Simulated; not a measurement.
# Quasi-harmonic thermodynamics of C (Diamond, Fd-3m), part 3 of 4

Aim: the lattice, expansion, heat capacity and bulk modulus of C (Diamond) as it warms.

What experiment has found for this phase:
- volume expansion coefficient 3.5 1e-6/K and bulk modulus 442 GPa near room temperature (given in “High-Throughput Prediction of Finite-Temperature Properties using the Quasi-Harmonic Approximation”, 2016, arXiv:1603.06924)

DFT LDA, scalar-relativistic, plane waves, PAW.

So far, isothermal bulk modulus at 298 K (GPa): step 6 (phonons on strained cells, cutoff 487.2 eV, k-mesh 12×12×12) 456.

### 7. The quasi-harmonic study, k-mesh 6×6×6, q-mesh 6×6×6

The study relaxes the crystal at several strains, solves the phonons on some of them and minimises the free energy at each temperature (static energy, vibrations, the electrons in a metal, and PV under a set pressure); the q-mesh sets how far the force constants reach.

The input, input.yaml:

```yaml
crystal:
  lattice:
    - [0.0, 1.7658688032, 1.7658688032]
    - [1.7658688032, 0.0, 1.7658688032]
    - [1.7658688032, 1.7658688032, 0.0]
  atoms:
    - { symbol: C, position: [0.0, 0.0, 0.0] }
    - { symbol: C, position: [0.25, 0.25, 0.25] }
kpoints:
  mp_grid: { grid: [6, 6, 6] }
hamiltonian:
  xc: lda
scf:
  occupations: { method: fixed }
  lower_state_search: "off"
output:
  eigenvalues: true
phonons:
  method: dfpt
  qmesh: [6, 6, 6]
  temperatures: { t_max: 1200.0, t_step: 50 }
  thermal_expansion: {}
```

Started as:

```console
> dft run input.yaml --threads 4 --pin off --max-ram 16384MiB --backend cpu --events-out ev --progress --plain --runs-dir out
```

Numbers of over 12 decimals in the logs are rounded to 6 here.

The program printed:

```text
[...]
Crystal: 2 atoms, lattice volume = 11.013 Å³
Basis set: ecut = 487.2 eV, 283 PW (Γ), exchange–correlation on 36×36×36 points (8 copies of the dense FFT grid, shifted against one another)
Bands: 8, of which v1, the nominal top of the filled ones, is band 4 counted from 1 (3 counted from 0)
Symmetry: 48 space group operations
[...]
k-points: 16 of 216
[...]
SCF iter   1: F=—  HF=-485.985141 eV  |F-HF|=—  |Δ(HF+E_count)|=         —  Δρ=7.92e-3  dr2=2.32e-3  ethr=1.77e-3  ⟨swp⟩=3.9  Hψ=762  notcnv=0  defer=22
[...]
SCF iter   6: F=-485.984301 eV  HF=-485.984301 eV  |F-HF|=4.55e-13  |Δ(HF+E_count)|=   1.46e-9  Δρ=5.86e-7  dr2=6.33e-12  ethr=1.00e-12  ⟨swp⟩=5.7  Hψ=778  notcnv=0
SCF 1 converged in 6 iterations: F = -485.984301 eV  dr2 = 6.33e-12
[...]
relax step   1: F+E_penalty+E_count = -485.98430092 eV  Δ(F+E_penalty+E_count) = +0.000e0 eV  max|allowed force component| = 1.850e-17 eV/Å  Δτ_max = 0.0000 Å  (6 SCF iters, accepted)
SCF converged after 6 iterations
Free energy (F): -485.984301 eV
[...]
Internal energy: -485.984301 eV  (E = F + TS)
E sigma→0 (E₀):  -485.984301 eV
Fermi energy:    13.599204 eV
[...]
--- Stress (GPa, compression-positive) ---
        0.142773      -0.000000      -0.000000
        0.000000       0.142773       0.000000
        0.000000      -0.000000       0.142773
  P = ⅓ Tr σ = 0.1428 GPa (1.428 kbar)
--- Band table (eV; the first three rows and the last of 16) ---
[...]
── thermal expansion: 3 new cells, 3 in all ──
thermal expansion: relaxation of cell 2
thermal expansion: relaxation of cell 3
── thermal expansion: 2 new cells, 5 in all ──
thermal expansion: relaxation of cell 4
thermal expansion: phonons of cell 4
thermal expansion: relaxation of cell 5
thermal expansion: phonons of cell 5
── thermal expansion: 5 new cells, 10 in all ──
thermal expansion: relaxation of cell 6
thermal expansion: relaxation of cell 7
thermal expansion: relaxation of cell 8
thermal expansion: relaxation of cell 9
thermal expansion: relaxation of cell 10
thermal expansion: phonons of cell 6
thermal expansion: phonons of cell 7
--- Relaxed structure (1 steps of the walk, 1 accepted, 0 SCFs on fresh bases) ---
  F+E_penalty+E_count = -485.98430092 eV   max|allowed force component| = 1.850e-17 eV/Å
  atoms:
    - { symbol: C, position: [0.0, 0.0, 0.0] }
    - { symbol: C, position: [0.25, 0.25, 0.25] }
--- Thermal expansion: 10 cells in 3 rounds, 0 GPa ---
  no lower state was looked for at cell 4: scf.lower_state_search: off
  without vibrations: a 2.49757, b 2.49757, c 2.49757 Å, V 11.0164 Å³, B 467.70 GPa
  at 0 K: a 2.50687, b 2.50687, c 2.50687 Å, V 11.1399 Å³, B 456.43 GPa
  zero-point expansion: a +0.372, b +0.372, c +0.372, V +1.122 %
[...]
0.00    2.50687    2.50687    2.50687    11.1399 |    0.00    0.00    0.00    0.00 |    0.83 |     0.000     0.000 |   456.43   456.43
   150.00    2.50689    2.50689    2.50689    11.1401 |    0.14    0.14    0.14    0.42 |    1.56 |     1.995     1.995 |   456.38   456.40
   298.15    2.50708    2.50708    2.50708    11.1427 |    1.03    1.03    1.03    3.09 |       - |    12.327    12.318 |   455.67   455.99
   400.00    2.50745    2.50745    2.50745    11.1476 |    1.85    1.85    1.85    5.55 |    4.33 |    20.524    20.486 |   454.49   455.32
   550.00    2.50834    2.50834    2.50834    11.1595 |    2.84    2.84    2.84    8.53 |    6.00 |    29.886    29.764 |   452.02   453.87
   700.00    2.50955    2.50955    2.50955    11.1756 |    3.52    3.52    3.52   10.55 |    7.35 |    36.009    35.774 |   449.08   452.03
   850.00    2.51096    2.51096    2.51096    11.1945 |    3.97    3.97    3.97   11.90 |    8.43 |    39.985    39.623 |   445.87   449.95
  1000.00    2.51252    2.51252    2.51252    11.2154 |    4.28    4.28    4.28   12.85 |    9.29 |    42.654    42.160 |   442.53   447.70
  1150.00    2.51418    2.51418    2.51418    11.2376 |    4.51    4.51    4.51   13.53 |   10.00 |    44.521    43.895 |   439.08   445.34
  1200.00    2.51475    2.51475    2.51475    11.2453 |    4.57    4.57    4.57   13.72 |   10.21 |    45.021    44.351 |   437.92   444.54
[...]
vibrations' free energy: its fit passes through its cells
  the electrons' free energy at temperature is not in it: every band gap is over 1.24 eV
  free energies summed between the sampled wave vectors
[...]
the FFT grids of the static calculations differ: 18 × 18 × 18, 20 × 20 × 20
  band gaps on the cells' k-points are 4.096 to 4.278 eV
```

The job ended after 44 s (4 threads of Arm Neoverse V1, shared host; peak memory 0.42 GiB; 2.4 min of CPU time).

This step gave:

```yaml
pressure: 0.1428 GPa
gap_on_the_k_mesh: 4.203 eV
volume_expansion_coefficient_at_298_k: 3.093 1e-6/K
c_p_at_298_k: 6.163 J/mol-atom/K
entropy_at_298_k: 2.375 J/mol-atom/K
isothermal_bulk_modulus_at_298_k: 455.7 GPa
grueneisen_parameter_at_298_k: 0.7678
volume_at_298_k: 5.571 Å³/atom
principal_linear_expansion_coefficients_at_298_k: 1.031, 1.031, 1.031 1e-6/K
```

Strained cells of the study; zero-point energy where phonons were solved; the pressures are stresses at a fixed cutoff and can carry an offset from the finite basis. Expansion cells, by row:

```
cell  |a| (Å)  |b| (Å)  |c| (Å)  V (Å³/atom)  E - E_lowest (meV/atom)  pressure, compression positive (GPa)  gap (eV)  zero-point energy (meV/atom)
   1    2.497    2.497    2.497        5.506                        0                                 0.044     4.203                             -
   2    2.517    2.517    2.517         5.64                    4.424                                -10.67     4.143                             -
   3    2.478    2.478    2.478        5.376                    4.768                                 11.73     4.264                             -
   4    2.498    2.498    2.498        5.509                    0.001                                -0.166     4.202                         183.9
   5     2.51     2.51     2.51        5.592                    1.836                                -6.974     4.164                         181.2
   6    2.506    2.506    2.506        5.561                    0.739                                -4.508     4.178                         182.2
   7    2.521    2.521    2.521        5.668                    6.442                                -12.76     4.131                         178.8
   8    2.473    2.473    2.473        5.346                    7.253                                 14.59     4.278                             -
   9    2.485    2.485    2.485        5.427                    1.779                                 7.017      4.24                             -
  10    2.533    2.533    2.533        5.748                     14.3                                -18.56     4.096                             -
```

Quasi-harmonic; a, b, c are the run's own cell vectors. Expansion, by row:

```csv
T (K),a (Å),b (Å),c (Å),alpha (deg),beta (deg),gamma (deg),cell volume (Å³/cell),alpha_a (1e-6/K),alpha_b (1e-6/K),alpha_c (1e-6/K),alpha_V (1e-6/K),C_P (J/mol-atom/K),C_V (J/mol-atom/K),S (J/mol-atom/K),B_T (GPa),B_S (GPa),Grueneisen,extrapolation,fit error (1e-6/K)
0,2.507,2.507,2.507,60,60,60,11.14,0,0,0,0,0,0,0,456.4,456.4,-,0,0
50,2.507,2.507,2.507,60,60,60,11.14,0,0,0,0.01,0.023,0.023,0.007,456.4,456.4,0.738,0,0
100,2.507,2.507,2.507,60,60,60,11.14,0.04,0.04,0.04,0.11,0.247,0.247,0.071,456.4,456.4,0.669,0,0
150,2.507,2.507,2.507,60,60,60,11.14,0.14,0.14,0.14,0.42,0.998,0.998,0.292,456.4,456.4,0.644,0,0
200,2.507,2.507,2.507,60,60,60,11.14,0.35,0.35,0.35,1.05,2.364,2.364,0.752,456.3,456.3,0.678,0,0
250,2.507,2.507,2.507,60,60,60,11.14,0.66,0.66,0.66,1.99,4.189,4.188,1.47,456,456.2,0.726,0,0
298.1,2.507,2.507,2.507,60,60,60,11.14,1.03,1.03,1.03,3.09,6.163,6.159,2.375,455.7,456,0.768,0,0
300,2.507,2.507,2.507,60,60,60,11.14,1.05,1.05,1.05,3.14,6.241,6.236,2.413,455.6,456,0.769,0,0
350,2.507,2.507,2.507,60,60,60,11.14,1.45,1.45,1.45,4.36,8.31,8.3,3.531,455.1,455.7,0.802,0,0
400,2.507,2.507,2.507,60,60,60,11.15,1.85,1.85,1.85,5.55,10.26,10.24,4.77,454.5,455.3,0.827,0,0
450,2.508,2.508,2.508,60,60,60,11.15,2.22,2.22,2.22,6.66,12.03,12,6.083,453.7,454.9,0.846,0,0.01
500,2.508,2.508,2.508,60,60,60,11.15,2.55,2.55,2.55,7.65,13.59,13.54,7.433,452.9,454.4,0.86,0,0.01
550,2.508,2.508,2.508,60,60,60,11.16,2.84,2.84,2.84,8.53,14.94,14.88,8.793,452,453.9,0.87,0,0.01
600,2.509,2.509,2.509,60,60,60,11.16,3.1,3.1,3.1,9.3,16.12,16.04,10.14,451.1,453.3,0.879,0,0.01
650,2.509,2.509,2.509,60,60,60,11.17,3.32,3.32,3.32,9.96,17.13,17.03,11.47,450.1,452.7,0.886,0,0.01
700,2.51,2.51,2.51,60,60,60,11.18,3.52,3.52,3.52,10.55,18,17.89,12.78,449.1,452,0.891,0,0
750,2.51,2.51,2.51,60,60,60,11.18,3.69,3.69,3.69,11.06,18.76,18.62,14.05,448,451.4,0.896,0,0
800,2.51,2.51,2.51,60,60,60,11.19,3.84,3.84,3.84,11.51,19.42,19.26,15.28,447,450.7,0.9,0,0
850,2.511,2.511,2.511,60,60,60,11.19,3.97,3.97,3.97,11.9,19.99,19.81,16.47,445.9,449.9,0.903,0,0
900,2.511,2.511,2.511,60,60,60,11.2,4.08,4.08,4.08,12.25,20.49,20.29,17.63,444.8,449.2,0.906,0,0
950,2.512,2.512,2.512,60,60,60,11.21,4.19,4.19,4.19,12.57,20.94,20.71,18.75,443.6,448.5,0.908,0,0.01
1000,2.513,2.513,2.513,60,60,60,11.22,4.28,4.28,4.28,12.85,21.33,21.08,19.84,442.5,447.7,0.911,0,0.01
1050,2.513,2.513,2.513,60,60,60,11.22,4.37,4.37,4.37,13.1,21.67,21.41,20.88,441.4,446.9,0.913,0,0.01
1100,2.514,2.514,2.514,60,60,60,11.23,4.44,4.44,4.44,13.33,21.98,21.69,21.9,440.2,446.1,0.914,0,0.02
1150,2.514,2.514,2.514,60,60,60,11.24,4.51,4.51,4.51,13.53,22.26,21.95,22.88,439.1,445.3,0.916,0,0.02
1200,2.515,2.515,2.515,60,60,60,11.25,4.57,4.57,4.57,13.72,22.51,22.18,23.84,437.9,444.5,0.918,0,0.02
```

Expansion coefficient against temperature; values in 1e-6/K:

```
temperature (K)  volume  principal 1
              0       0            0
             50    0.01            0
            100    0.11         0.04
            200    1.05         0.35
            250    1.99         0.66
            298    3.09         1.03
            300    3.14         1.05
            350    4.36         1.45
            450    6.66         2.22
            500    7.65         2.55
            550    8.53         2.84
            600     9.3          3.1
            650    9.96         3.32
            700    10.6         3.52
            800    11.5         3.84
            850    11.9         3.97
            900    12.2         4.08
            950    12.6         4.19
           1000    12.8         4.28
           1100    13.3         4.44
           1150    13.5         4.51
           1200    13.7         4.57
```

Changing the q-mesh (3×3×3 → 6×6×6) and the k-mesh (12×12×12 → 6×6×6) takes the volume expansion at 298 K from 3.00 to 3.09 × 10⁻⁶/K and B_T from 456 to 456 GPa.

### 8. Relaxing at another setting

The functional, the potentials or the cutoff change, so the crystal is relaxed again at the new setting.

input.yaml, the sections that differ from step 7:

```yaml
kpoints:
  mp_grid: { grid: [12, 12, 12] }
output:
  forces: true
  stress: true
  eigenvalues: true
basis:
  ecutwfc: 320.0
relax:
  adjacent_minimum: "off"
  f_tol: 0.001
  max_steps: 60
  cell: { stress_tol: 0.01 }
# crystal, hamiltonian, scf: as in step 7
# phonons: removed
```

A lower cutoff is cheaper; the question is how far the property drifts.

The program printed:

```text
Warning: basis.ecutwfc = 320 eV is below the records' recommended 420 eV, and the density's cutoff is lower with it unless basis.ecutrho_ratio is high enough to keep the records' density cutoff: compare with a run at a higher cutoff
[...]
Crystal: 2 atoms, lattice volume = 11.013 Å³
Basis set: ecut = 320 eV, 137 PW (Γ)
[...]
0.000000       0.000000      -0.001053
  P = ⅓ Tr σ = -0.0011 GPa (-0.011 kbar)
--- Band table (eV; the first three rows and the last of 72) ---
[...]
--- Relaxed structure (5 steps of the walk, 5 accepted, 3 SCFs on fresh bases) ---
[...]
cell:  # Å, volume = 10.9909 Å³
    - [0, 1.764686, 1.764686]
    - [1.764686, 0, 1.764686]
    - [1.764686, 1.764686, 0]
  atoms:
    - { symbol: C, position: [0, 0, 0] }
    - { symbol: C, position: [0.25, 0.25, 0.25] }
[key lines of the parts left out:]
SCF converged after 2 iterations
Free energy (F): -485.845612 eV
Fermi energy:    13.678495 eV
```

Elapsed: 1.3 s, on 4 threads; peak memory 0.24 GiB.

Little changed from the start: no atom moved by 0.005 Å and no cell edge by 0.1 %.

Numbers from this step:

```yaml
pressure: -0.001053 GPa
gap_on_the_k_mesh: 4.185 eV
volume_per_atom: 5.495 Å³/atom
```

The residual pressure is -0.0011 GPa, small enough for phonons.

### 9. Phonons on strained cells, cutoff 320 eV, q-mesh 6×6×6

Thermal expansion follows from how the free energy of the vibrations (and of the electrons in a metal) changes with strain, so the program makes strained cells, their phonons and a fit in one run.

input.yaml, the sections that differ from step 8:

```yaml
crystal:
  lattice:
    - [0.0, 1.7646859453, 1.7646859453]
    - [1.7646859453, 0.0, 1.7646859453]
    - [1.7646859453, 1.7646859453, 0.0]
  atoms:
    - { symbol: C, position: [0.0, 0.0, 0.0] }
    - { symbol: C, position: [0.25, 0.25, 0.25] }
output:
  eigenvalues: true
phonons:
  method: dfpt
  qmesh: [6, 6, 6]
  temperatures: { t_max: 1200.0, t_step: 50 }
  thermal_expansion: {}
# kpoints, hamiltonian, scf, basis: as in step 8
# relax: removed
```

The program printed:

```text
[...]
Warning: basis.ecutrho_ratio = 4 (ecutrho = 1280 eV) is below the records' recommended 1680 eV
[...]
Crystal: 2 atoms, lattice volume = 10.991 Å³
Basis set: ecut = 320 eV, 137 PW (Γ), exchange–correlation on 30×30×30 points (8 copies of the dense FFT grid, shifted against one another)
[...]
1200.00    2.51082    2.51082    2.51082    11.1926 |    3.99    3.99    3.99   11.97 |    8.89 |    44.682    44.153 |   455.82   461.27
[...]
vibrations' free energy: its fit passes through its cells
  the electrons' free energy at temperature is not in it: every band gap is over 1.24 eV
  free energies summed between the sampled wave vectors
[...]
band gaps on the cells' k-points are 4.117 to 4.266 eV
[key lines of the parts left out:]
SCF converged after 6 iterations
Free energy (F): -485.845612 eV
Fermi energy:    13.678494 eV
P = ⅓ Tr σ = -0.0010 GPa (-0.010 kbar)
```

Elapsed: 3 min, on 4 threads; peak memory 0.65 GiB.

Changing the k-mesh (6×6×6 → 12×12×12) and the cutoff (487.2 → 320 eV) takes the volume expansion at 298 K from 3.09 to 2.65 × 10⁻⁶/K and B_T from 456 to 469 GPa.

### 10. Phonons on strained cells, cutoff 487.2 eV, k-mesh 12×12×12 (run 2)

The study relaxes the crystal at several strains, solves the phonons on some of them and minimises the free energy at each temperature (static energy, vibrations, the electrons in a metal, and PV under a set pressure); the q-mesh sets how far the force constants reach.

input.yaml, the sections that differ from step 9:

```yaml
crystal:
  lattice:
    - [0.0, 1.7658688032, 1.7658688032]
    - [1.7658688032, 0.0, 1.7658688032]
    - [1.7658688032, 1.7658688032, 0.0]
  atoms:
    - { symbol: C, position: [0.0, 0.0, 0.0] }
    - { symbol: C, position: [0.25, 0.25, 0.25] }
phonons:
  method: fd
  qmesh: [4, 4, 4]
  temperatures: { t_max: 1200.0, t_step: 50 }
  thermal_expansion: {}
# kpoints, hamiltonian, scf, output: as in step 9
# basis: removed
```

The program printed:

```text
[...]
Crystal: 2 atoms, lattice volume = 11.013 Å³
Basis set: ecut = 487.2 eV, 283 PW (Γ)
Bands: 8, of which v1, the nominal top of the filled ones, is band 4 counted from 1 (3 counted from 0)
Symmetry: 48 space group operations
[...]
k-points: 72 of 1728
[...]
vibrations' free energy: its fit passes through its cells
  the electrons' free energy at temperature is not in it: every band gap is over 1.24 eV
  free energies summed between the sampled wave vectors
[...]
the FFT grids of the static calculations differ: 18 × 18 × 18, 20 × 20 × 20
  band gaps on the cells' k-points are 4.098 to 4.280 eV
[key lines of the parts left out:]
SCF converged after 6 iterations
Free energy (F): -485.993598 eV
Fermi energy:    13.595752 eV
P = ⅓ Tr σ = 0.0737 GPa (0.737 kbar)
```

Run time: 4.7 min. Hardware: 4 threads; peak memory 0.65 GiB; 18 min of CPU time.

Strained cells of the study; zero-point energy where phonons were solved; the pressures are stresses at a fixed cutoff and can carry an offset from the finite basis. Expansion cells, by row:

```
cell  |a| (Å)  |b| (Å)  |c| (Å)  V (Å³/atom)  E - E_lowest (meV/atom)  pressure, compression positive (GPa)  gap (eV)  zero-point energy (meV/atom)
   1    2.497    2.497    2.497        5.506                    0.003                                -0.028     4.205                             -
   2    2.517    2.517    2.517         5.64                    4.485                                -10.73     4.145                             -
   3    2.478    2.478    2.478        5.376                    4.719                                 11.65     4.265                             -
   4    2.498    2.498    2.498        5.508                        0                                 -0.17     4.204                         183.7
   5     2.51     2.51     2.51        5.591                    1.828                                -6.974     4.166                         181.1
   6    2.505    2.505    2.505        5.561                    0.747                                -4.516      4.18                           182
   7    2.521    2.521    2.521        5.667                    6.445                                -12.76     4.133                         178.7
   8    2.473    2.473    2.473        5.346                    7.245                                 14.59      4.28                             -
   9    2.485    2.485    2.485        5.426                    1.791                                 7.007     4.242                             -
  10    2.533    2.533    2.533        5.748                    14.33                                -18.57     4.098                             -
```

Changing the q-mesh (6×6×6 → 4×4×4), the cutoff (320 → 487.2 eV) and the phonon method (dfpt → fd) takes the volume expansion at 298 K from 2.65 to 3.09 × 10⁻⁶/K and B_T from 469 to 456 GPa.

[end of part 3 of 4]

[Logs are printed without paths, hosts, clocks, repeated set-up lines and the standing remarks that a program may print on its own settings, such as how far it seeks lower states.]

[Hosts, paths, dates, database ids (printed as entryN), source tags and the programs' standing remarks are cut or masked in the printed files.]

[A step with changed settings may run another functional than the one named; its input shows which.]
